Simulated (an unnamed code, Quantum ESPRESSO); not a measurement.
# MgS (Niningerite): converging a phonon run, part 4 of 5

Aim: how the phonons of MgS (Niningerite) move with one setting.

Quantum ESPRESSO 7.5; DFT PBE, scalar-relativistic, plane waves, PseudoDojo norm-conserving pseudopotentials.

So far. Step 18 (Linear response at Γ, cutoff 105 Ry): The highest optical mode without the LO-TO term lies at 230.7 cm⁻¹, -0.0 from the run before. Step 19 (The series together: ecutwfc): The optical modes lie up to 36.0 cm⁻¹ from the reference run of the series, and 0.03 cm⁻¹ in the run next to it. These are the frequencies of ph.x before the sum rule. The relaxed cell has a = 5.231 Å (conventional setting).

**21. Linear response at Γ, conv_thr 0.0001 Ry**

A loose ground state leaves noise in the wavefunctions that the response inherits.

It starts from a fresh copy of the ground state of step 20.

ph.in

```
phonons
&INPUTPH
  prefix = 'x'
  outdir = './tmp'
  fildyn = 's.dyn'
  tr2_ph = 1.0d-18
  epsil  = .true.
/
0.000000000000 0.000000000000 0.000000000000
```

Command:

```sh
$ OMP_NUM_THREADS=1 mpirun -n 2 ph.x -nk 2 -in ph.in > ph.out
```

Output:

```text
[banners, grids, parts of the stress and lines that vanish by symmetry left out]
[banner, memory and clock lines left out]
Program PHONON v.7.5

[...]
Exchange-correlation= PBE
                           (   1   4   3   4   0   0   0)
[...]
kinetic-energy cut-off    =      84.0000  Ry
     charge density cut-off    =     336.0000  Ry
     convergence threshold     =      1.0E-18
[...]
Exchange-correlation= PBE
                           (   1   4   3   4   0   0   0)
[...]
q = (   0.0000000   0.0000000   0.0000000 )
     49 Sym.Ops. (with q -> -q+G )
     G cutoff =  831.7639  (  25101 G-vectors)     FFT grid: ( 45, 45, 45)
     number of k points=    29
[...]
Mode symmetry, O_h (m-3m)  point group:
[...]
Dielectric constant
[...]
End of electric fields calculation
          Dielectric constant in cartesian axis
          (       5.432674617       0.000000000      -0.000000000 )
          (      -0.000000000       5.432674617      -0.000000000 )
          (      -0.000000000      -0.000000000       5.432674617 )
          Effective charges (d Force / dE) in cartesian axis without acoustic sum rule applied (asr)
           atom    1  Mg    Mean Z*:        2.34479
      Ex  (        2.34479       -0.00000       -0.00000 )
      Ey  (       -0.00000        2.34479        0.00000 )
      Ez  (       -0.00000        0.00000        2.34479 )
           atom    2  S     Mean Z*:       -2.32933
      Ex  (       -2.32933        0.00000        0.00000 )
      Ey  (        0.00000       -2.32933        0.00000 )
      Ez  (        0.00000       -0.00000       -2.32933 )
          Effective charges Sum: Mean:        0.01546
[...]
Effective charges (d Force / dE) in cartesian axis with asr applied:
           atom    1  Mg    Mean Z*:        2.33706
[...]
atom    2  S     Mean Z*:       -2.33706
[...]
Representation #   1 modes #   1   2   3
[...]
End of self-consistent calculation
     Convergence has been achieved
     Representation #   2 modes #   4   5   6
[...]
iter #   1   av.it.:   8.7
      thresh= 1.000E-02 alpha_mix =  0.700 |ddv_scf|^2 =  1.549E-06
```

The run was cut off at its time limit.

**22. Self-consistent run for the response, conv_thr 1e-06 Ry**

scf.in

```
&CONTROL
  calculation = 'scf'
  prefix      = 'x'
  outdir      = './tmp'
  pseudo_dir  = './pseudo'
  tprnfor     = .true.
  tstress     = .true.
/
&SYSTEM
  ibrav       = 2
  celldm(1)   = 9.88576446
  nat         = 2
  ntyp        = 2
  ecutwfc     = 84.0
  occupations = 'fixed'
  nbnd        = 10
/
&ELECTRONS
  conv_thr         = 1.0d-06
  mixing_beta      = 0.7
  electron_maxstep = 100
/
ATOMIC_SPECIES
 Mg     24.3050  Mg.upf
 S      32.0600  S.upf
ATOMIC_POSITIONS crystal
 Mg     0.000000000   0.000000000   0.000000000
 S      0.500000000   0.500000000   0.500000000
K_POINTS automatic
 8 8 8 0 0 0
```

Command:

```sh
$ OMP_NUM_THREADS=1 mpirun -n 2 pw.x -nk 2 -in scf.in > scf.out
```

Output:

```text
[banners, grids, parts of the stress and lines that vanish by symmetry left out]
[banner, memory and clock lines left out]
Program PWSCF v.7.5

[...]
kinetic-energy cutoff     =      84.0000  Ry
     charge density cutoff     =     336.0000  Ry
     scf convergence threshold =      1.0E-06
[...]
Exchange-correlation= PBE
                           (   1   4   3   4   0   0   0)
[...]
48 Sym. Ops., with inversion, found
[...]
number of k points=    29
[...]
End of self-consistent calculation
[...]
highest occupied, lowest unoccupied level (ev):     6.1805    8.9319
!    total energy              =    -141.01074990 Ry
[...]
convergence has been achieved in   5 iterations
[...]
atom    1 type  1   force =     0.00000000    0.00000000    0.00000000
     atom    2 type  2   force =     0.00000000    0.00000000    0.00000000
     Total force =     0.000000     Total SCF correction =     0.000000
[...]
total   stress  (Ry/bohr**3)                   (kbar)     P=       -0.04
[...]
XML data file, charge density, pseudopotentials, collected wavefunctions
```

**23. Linear response at Γ, conv_thr 1e-06 Ry**

It starts from a fresh copy of the ground state of step 22.

ph.in is that of step 21.

Command:

```sh
$ OMP_NUM_THREADS=1 mpirun -n 2 ph.x -nk 2 -in ph.in > ph.out
```

Output:

```text
[banners, grids, parts of the stress and lines that vanish by symmetry left out]
[banner, memory and clock lines left out]
Program PHONON v.7.5

[...]
Exchange-correlation= PBE
                           (   1   4   3   4   0   0   0)
[...]
kinetic-energy cut-off    =      84.0000  Ry
     charge density cut-off    =     336.0000  Ry
     convergence threshold     =      1.0E-18
[...]
Exchange-correlation= PBE
                           (   1   4   3   4   0   0   0)
[...]
q = (   0.0000000   0.0000000   0.0000000 )
     49 Sym.Ops. (with q -> -q+G )
     G cutoff =  831.7639  (  25101 G-vectors)     FFT grid: ( 45, 45, 45)
     number of k points=    29
[...]
Mode symmetry, O_h (m-3m)  point group:
[...]
Dielectric constant
[...]
End of electric fields calculation
          Dielectric constant in cartesian axis
          (       5.465945534      -0.000000000      -0.000000000 )
          (      -0.000000000       5.465945534       0.000000000 )
          (      -0.000000000       0.000000000       5.465945534 )
          Effective charges (d Force / dE) in cartesian axis without acoustic sum rule applied (asr)
           atom    1  Mg    Mean Z*:        2.35101
      Ex  (        2.35101        0.00000       -0.00000 )
      Ey  (        0.00000        2.35101        0.00000 )
      Ez  (       -0.00000        0.00000        2.35101 )
           atom    2  S     Mean Z*:       -2.35689
      Ex  (       -2.35689       -0.00000       -0.00000 )
      Ey  (       -0.00000       -2.35689        0.00000 )
      Ez  (       -0.00000        0.00000       -2.35689 )
          Effective charges Sum: Mean:       -0.00588
[...]
Effective charges (d Force / dE) in cartesian axis with asr applied:
           atom    1  Mg    Mean Z*:        2.35395
[...]
atom    2  S     Mean Z*:       -2.35395
[...]
Representation #   1 modes #   1   2   3
[...]
End of self-consistent calculation
     Convergence has been achieved
     Representation #   2 modes #   4   5   6
[...]
iter #   2   av.it.:  13.4
      thresh= 1.245E-04 alpha_mix =  0.700 |ddv_scf|^2 =  3.245E-08
```

The run was cut off at its time limit.

**24. Self-consistent run for the response, conv_thr 1e-08 Ry**

scf.in, as its differences from that of step 22:

```diff
@@ -18,3 +18,3 @@
 &ELECTRONS
-  conv_thr         = 1.0d-06
+  conv_thr         = 1.0d-08
   mixing_beta      = 0.7
```

Command:

```sh
$ OMP_NUM_THREADS=1 mpirun -n 2 pw.x -nk 2 -in scf.in > scf.out
```

Output:

```text
[banners, grids, parts of the stress and lines that vanish by symmetry left out]
[banner, memory and clock lines left out]
Program PWSCF v.7.5

[...]
kinetic-energy cutoff     =      84.0000  Ry
     charge density cutoff     =     336.0000  Ry
     scf convergence threshold =      1.0E-08
[...]
Exchange-correlation= PBE
                           (   1   4   3   4   0   0   0)
[...]
48 Sym. Ops., with inversion, found
[...]
number of k points=    29
[...]
End of self-consistent calculation
[...]
highest occupied, lowest unoccupied level (ev):     6.1820    8.9328
!    total energy              =    -141.01075015 Ry
[...]
convergence has been achieved in   7 iterations
[...]
atom    1 type  1   force =     0.00000000    0.00000000   -0.00000000
     atom    2 type  2   force =     0.00000000    0.00000000    0.00000000
     Total force =     0.000000     Total SCF correction =     0.000000
[...]
total   stress  (Ry/bohr**3)                   (kbar)     P=       -0.08
[...]
XML data file, charge density, pseudopotentials, collected wavefunctions
```

**25. Zone-centre response, conv_thr 1e-08 Ry**

It starts from a fresh copy of the ground state of step 24.

ph.in is that of step 23.

Command:

```sh
$ OMP_NUM_THREADS=1 mpirun -n 2 ph.x -nk 2 -in ph.in > ph.out
```

Output:

```text
[banners, grids, parts of the stress and lines that vanish by symmetry left out]
[banner, memory and clock lines left out]
Program PHONON v.7.5

[...]
Exchange-correlation= PBE
                           (   1   4   3   4   0   0   0)
[...]
kinetic-energy cut-off    =      84.0000  Ry
     charge density cut-off    =     336.0000  Ry
     convergence threshold     =      1.0E-18
[...]
Exchange-correlation= PBE
                           (   1   4   3   4   0   0   0)
[...]
q = (   0.0000000   0.0000000   0.0000000 )
     49 Sym.Ops. (with q -> -q+G )
     G cutoff =  831.7639  (  25101 G-vectors)     FFT grid: ( 45, 45, 45)
     number of k points=    29
[...]
Mode symmetry, O_h (m-3m)  point group:
[...]
Dielectric constant
[...]
End of electric fields calculation
          Dielectric constant in cartesian axis
          (       5.469634229      -0.000000000      -0.000000000 )
          (      -0.000000000       5.469634229      -0.000000000 )
          (      -0.000000000      -0.000000000       5.469634229 )
          Effective charges (d Force / dE) in cartesian axis without acoustic sum rule applied (asr)
           atom    1  Mg    Mean Z*:        2.35126
      Ex  (        2.35126       -0.00000       -0.00000 )
      Ey  (       -0.00000        2.35126        0.00000 )
      Ez  (       -0.00000        0.00000        2.35126 )
           atom    2  S     Mean Z*:       -2.36006
      Ex  (       -2.36006        0.00000        0.00000 )
      Ey  (       -0.00000       -2.36006       -0.00000 )
      Ez  (        0.00000       -0.00000       -2.36006 )
          Effective charges Sum: Mean:       -0.00879
[...]
Effective charges (d Force / dE) in cartesian axis with asr applied:
           atom    1  Mg    Mean Z*:        2.35566
[...]
atom    2  S     Mean Z*:       -2.35566
[...]
Representation #   1 modes #   1   2   3
[...]
End of self-consistent calculation
     Convergence has been achieved
     Representation #   2 modes #   4   5   6
[...]
iter #   2   av.it.:  13.3
      thresh= 1.245E-04 alpha_mix =  0.700 |ddv_scf|^2 =  3.247E-08
```

The run was cut off at its time limit.

**26. Self-consistent run for the response, conv_thr 1e-10 Ry**

scf.in, as its differences from that of step 24:

```diff
@@ -18,3 +18,3 @@
 &ELECTRONS
-  conv_thr         = 1.0d-08
+  conv_thr         = 1.0d-10
   mixing_beta      = 0.7
```

Command:

```sh
$ OMP_NUM_THREADS=1 mpirun -n 2 pw.x -nk 2 -in scf.in > scf.out
```

Output:

```text
[banners, grids, parts of the stress and lines that vanish by symmetry left out]
[banner, memory and clock lines left out]
Program PWSCF v.7.5

[...]
kinetic-energy cutoff     =      84.0000  Ry
     charge density cutoff     =     336.0000  Ry
     scf convergence threshold =      1.0E-10
[...]
Exchange-correlation= PBE
                           (   1   4   3   4   0   0   0)
[...]
48 Sym. Ops., with inversion, found
[...]
number of k points=    29
[...]
End of self-consistent calculation
[...]
highest occupied, lowest unoccupied level (ev):     6.1820    8.9328
!    total energy              =    -141.01075015 Ry
[...]
convergence has been achieved in   9 iterations
[...]
atom    1 type  1   force =     0.00000000    0.00000000    0.00000000
     atom    2 type  2   force =     0.00000000   -0.00000000    0.00000000
     Total force =     0.000000     Total SCF correction =     0.000000
[...]
total   stress  (Ry/bohr**3)                   (kbar)     P=       -0.10
[...]
XML data file, charge density, pseudopotentials, collected wavefunctions
```

**27. Linear response at Γ, conv_thr 1e-10 Ry**

It starts from a fresh copy of the ground state of step 26.

ph.in is that of step 25.

Command:

```sh
$ OMP_NUM_THREADS=1 mpirun -n 2 ph.x -nk 2 -in ph.in > ph.out
```

Output:

```text
[banners, grids, parts of the stress and lines that vanish by symmetry left out]
[banner, memory and clock lines left out]
Program PHONON v.7.5

[...]
Exchange-correlation= PBE
                           (   1   4   3   4   0   0   0)
[...]
kinetic-energy cut-off    =      84.0000  Ry
     charge density cut-off    =     336.0000  Ry
     convergence threshold     =      1.0E-18
[...]
Exchange-correlation= PBE
                           (   1   4   3   4   0   0   0)
[...]
q = (   0.0000000   0.0000000   0.0000000 )
     49 Sym.Ops. (with q -> -q+G )
     G cutoff =  831.7639  (  25101 G-vectors)     FFT grid: ( 45, 45, 45)
     number of k points=    29
[...]
Mode symmetry, O_h (m-3m)  point group:
[...]
Dielectric constant
[...]
End of electric fields calculation
          Dielectric constant in cartesian axis
          (       5.469666137      -0.000000000       0.000000000 )
          (      -0.000000000       5.469666137       0.000000000 )
          (      -0.000000000       0.000000000       5.469666137 )
          Effective charges (d Force / dE) in cartesian axis without acoustic sum rule applied (asr)
           atom    1  Mg    Mean Z*:        2.35130
      Ex  (        2.35130        0.00000        0.00000 )
      Ey  (        0.00000        2.35130       -0.00000 )
      Ez  (        0.00000       -0.00000        2.35130 )
           atom    2  S     Mean Z*:       -2.36009
      Ex  (       -2.36009        0.00000       -0.00000 )
      Ey  (        0.00000       -2.36009        0.00000 )
      Ez  (       -0.00000        0.00000       -2.36009 )
          Effective charges Sum: Mean:       -0.00879
[...]
Effective charges (d Force / dE) in cartesian axis with asr applied:
           atom    1  Mg    Mean Z*:        2.35569
[...]
atom    2  S     Mean Z*:       -2.35569
[...]
Representation #   1 modes #   1   2   3
[...]
End of self-consistent calculation
     Convergence has been achieved
     Representation #   2 modes #   4   5   6
[...]
[... iterations left out ...]
      iter #   4   av.it.:  12.8
      thresh= 5.554E-06 alpha_mix =  0.700 |ddv_scf|^2 =  1.106E-10
```

The run was cut off at its time limit.

**28. Self-consistent run for the response, conv_thr 1e-12 Ry**

scf.in, as its differences from that of step 26:

```diff
@@ -18,3 +18,3 @@
 &ELECTRONS
-  conv_thr         = 1.0d-10
+  conv_thr         = 1.0d-12
   mixing_beta      = 0.7
```

Command:

```sh
$ OMP_NUM_THREADS=1 mpirun -n 2 pw.x -nk 2 -in scf.in > scf.out
```

Output:

```text
[banners, grids, parts of the stress and lines that vanish by symmetry left out]
[banner, memory and clock lines left out]
Program PWSCF v.7.5

[...]
kinetic-energy cutoff     =      84.0000  Ry
     charge density cutoff     =     336.0000  Ry
     scf convergence threshold =      1.0E-12
[...]
Exchange-correlation= PBE
                           (   1   4   3   4   0   0   0)
[...]
48 Sym. Ops., with inversion, found
[...]
number of k points=    29
[...]
End of self-consistent calculation
[...]
highest occupied, lowest unoccupied level (ev):     6.1820    8.9328
!    total energy              =    -141.01075015 Ry
[...]
convergence has been achieved in  10 iterations
[...]
atom    1 type  1   force =    -0.00000000    0.00000000    0.00000000
     atom    2 type  2   force =     0.00000000    0.00000000    0.00000000
     Total force =     0.000000     Total SCF correction =     0.000000
[...]
total   stress  (Ry/bohr**3)                   (kbar)     P=       -0.10
[...]
XML data file, charge density, pseudopotentials, collected wavefunctions
```

**29. Zone-centre response, conv_thr 1e-12 Ry**

It starts from a fresh copy of the ground state of step 28.

ph.in is that of step 27.

Command:

```sh
$ OMP_NUM_THREADS=1 mpirun -n 2 ph.x -nk 2 -in ph.in > ph.out
```

Output:

```text
[banners, grids, parts of the stress and lines that vanish by symmetry left out]
[banner, memory and clock lines left out]
Program PHONON v.7.5

[...]
Exchange-correlation= PBE
                           (   1   4   3   4   0   0   0)
[...]
kinetic-energy cut-off    =      84.0000  Ry
     charge density cut-off    =     336.0000  Ry
     convergence threshold     =      1.0E-18
[...]
Exchange-correlation= PBE
                           (   1   4   3   4   0   0   0)
[...]
q = (   0.0000000   0.0000000   0.0000000 )
     49 Sym.Ops. (with q -> -q+G )
     G cutoff =  831.7639  (  25101 G-vectors)     FFT grid: ( 45, 45, 45)
     number of k points=    29
[...]
Mode symmetry, O_h (m-3m)  point group:
[...]
Dielectric constant
[...]
End of electric fields calculation
          Dielectric constant in cartesian axis
          (       5.469734369       0.000000000       0.000000000 )
[...]
Ey  (       -0.00000        2.35131        0.00000 )
      Ez  (       -0.00000        0.00000        2.35131 )
           atom    2  S     Mean Z*:       -2.36014
      Ex  (       -2.36014        0.00000        0.00000 )
      Ey  (        0.00000       -2.36014        0.00000 )
      Ez  (        0.00000       -0.00000       -2.36014 )
          Effective charges Sum: Mean:       -0.00883
[...]
Effective charges (d Force / dE) in cartesian axis with asr applied:
           atom    1  Mg    Mean Z*:        2.35573
[...]
atom    2  S     Mean Z*:       -2.35573
[...]
q = (    0.000000000   0.000000000   0.000000000 )
[...]
freq (    1) =       1.377508 [THz] =      45.948726 [cm-1]
     freq (    2) =       1.377508 [THz] =      45.948726 [cm-1]
     freq (    3) =       1.377508 [THz] =      45.948726 [cm-1]
     freq (    4) =       6.918025 [THz] =     230.760472 [cm-1]
     freq (    5) =       6.918025 [THz] =     230.760472 [cm-1]
     freq (    6) =       6.918025 [THz] =     230.760472 [cm-1]
[...]
Mode symmetry, O_h (m-3m)  point group:
     freq (   1-   3) =         45.9  [cm-1]   --> T_1u G_15  G_4- I
     freq (   4-   6) =        230.8  [cm-1]   --> T_1u G_15  G_4- I
```

The highest optical mode without the LO-TO term lies at 230.8 cm⁻¹; 24 response iterations.

(Continued in part 5 of 5.)

[Host names and launcher messages were left out of these logs when they were recorded.]

[Logs are printed without paths, hosts, clocks, repeated set-up lines and the standing remarks that a program may print on its own settings, such as how far it seeks lower states.]

[Hosts, paths, dates, database ids (printed as entryN), source tags and the programs' standing remarks are cut or masked in the printed files.]
